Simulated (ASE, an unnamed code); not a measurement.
**What do other settings change for ThI4 (P2_1/c) (80 atoms)?**

The cell holds 80 atoms: 16 Th and 64 I. Cell: a = 15.532 Å, b = 16.136 Å, c = 14.283 Å, α = 90.0°, β = 113.8°, γ = 90.0°. It derives from ThI4 (P2_1/c), repeated 2×2×1. ThI4, space group P2_1/c, structure from the Crystallography Open Database, 2 x 2 x 1 conventional cells; every coordinate displaced by a Gaussian of 0.01 Å.

Geometry: as in the input.

Reference run: Kohn-Sham DFT, PBE, norm-conserving pseudopotentials, plane waves (unnamed code), cutoff 952.399 eV, Γ point, gaussian smearing of 0.025 eV.

* r.m.s. force component: 0.07738 eV/Å
* pressure: 1.463 GPa
* gap (highest filled to lowest empty level): 1.822 eV
* SCF cycles: 15
* time: 6 min on 4 threads of Arm Neoverse V1, shared host

Q: Estimate how much each variant changes the results, and its time and memory.
- cutoff 571 eV
- cutoff 761 eV
- dispersion D3(BJ)
- cutoff 1190 eV

Differences are against the plane-wave reference (Kohn-Sham DFT, PBE, norm-conserving pseudopotentials, plane waves), whose r.m.s. force component is 0.0774 eV/Å. Energies are set beside the reference only for runs with its functional, potentials and electron count. The program adds a Pulay correction for the finite basis to its stress, so pressure follows the cutoff otherwise than in a code without one. Times are for 4 threads of Arm Neoverse V1, shared host. The reference's time includes the DOS and grids, which some other runs skip.

```tsv
run	Δ force, r.m.s. (meV/Å)	share of r.m.s. force (%)	Δ energy (meV/atom)	Δ pressure (GPa)	Δ gap (eV)	cycles	time	host memory (GiB)
reference	-	-	-	-	-	15	6 min	11
cutoff 571 eV	8.73	11.3	223	0.0268	0.111	15	2.3 min	5.8
cutoff 761 eV	1.24	1.61	11.3	-0.0065	0.0087	16	3.1 min	8.4
dispersion D3(BJ)	8.73	11.3	-	-1.38	0	16	4.8 min	12
cutoff 1190 eV	0.18	0.232	-0.463	-0.0023	-1.0e-4	17	31 min	11
```

The change to dispersion D3(BJ) moves the forces by 8.7 meV/Å r.m.s. (11 %). Among numerical settings the force difference runs from 0.18 meV/Å (cutoff 1190 eV) to 8.7 meV/Å (cutoff 571 eV). 

[Logs are printed without paths, hosts, clocks, repeated set-up lines and the standing remarks that a program may print on its own settings, such as how far it seeks lower states.]

[Hosts, paths, dates, database ids (printed as entryN), source tags and the programs' standing remarks are cut or masked in the printed files.]
